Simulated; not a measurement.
## BPO4 (I-4) (96 atoms): a reference run and its variants

The cell holds 96 atoms: 16 B, 16 P and 64 O. Its edges and angles: a = 8.664 Å, b = 8.664 Å, c = 13.280 Å, α = 90.0°, β = 90.0°, γ = 90.0°. It derives from BPO4 (I-4), repeated 2×2×2. BPO4, space group I-4, structure from the Crystallography Open Database, 2 x 2 x 2 conventional cells; every coordinate displaced by a Gaussian of 0.01 Å.

Geometry: as built.

Reference run: Kohn-Sham DFT, PBE, PAW (set soft_2), plane waves, cutoff 420 eV, Γ point, fixed occupations.

| Quantity | Value |
| --- | --- |
| r.m.s. force component | 0.7762 eV/Å |
| pressure | 8.328 GPa |
| gap (highest filled to lowest empty level) | 7.423 eV |
| SCF cycles | 8 |
| time | 7.4 s on 8 threads of Intel Xeon Platinum 8259CL at 2.50GHz (Skylake/Cascade Lake), shared host |

Variants, in no order:
A. k-mesh 2×2×2
B. cutoff 300 eV
C. functional HSE06
D. support functions high
E. own harder PAW set (930 eV)

The database entry behind the starting cell is an old determination (1934), so it need not match the best structure at ambient conditions.

**Question.** Rank the variants by how far their forces lie from the reference's, least first.

D, E, A, B, C.

| variant | Δ force, r.m.s. (meV/Å) | share of r.m.s. force (%) |
| --- | --- | --- |
| D. support functions high | 1.12 | 0.145 |
| E. own harder PAW set (930 eV) | 4.43 | 0.570 |
| A. k-mesh 2×2×2 | 6.87 | 0.885 |
| B. cutoff 300 eV | 61.8 | 7.96 |
| C. functional HSE06 | 285 | 36.7 |

[Hosts, paths, dates, database ids (printed as entryN), source tags and the programs' standing remarks are cut or masked in the printed files.]
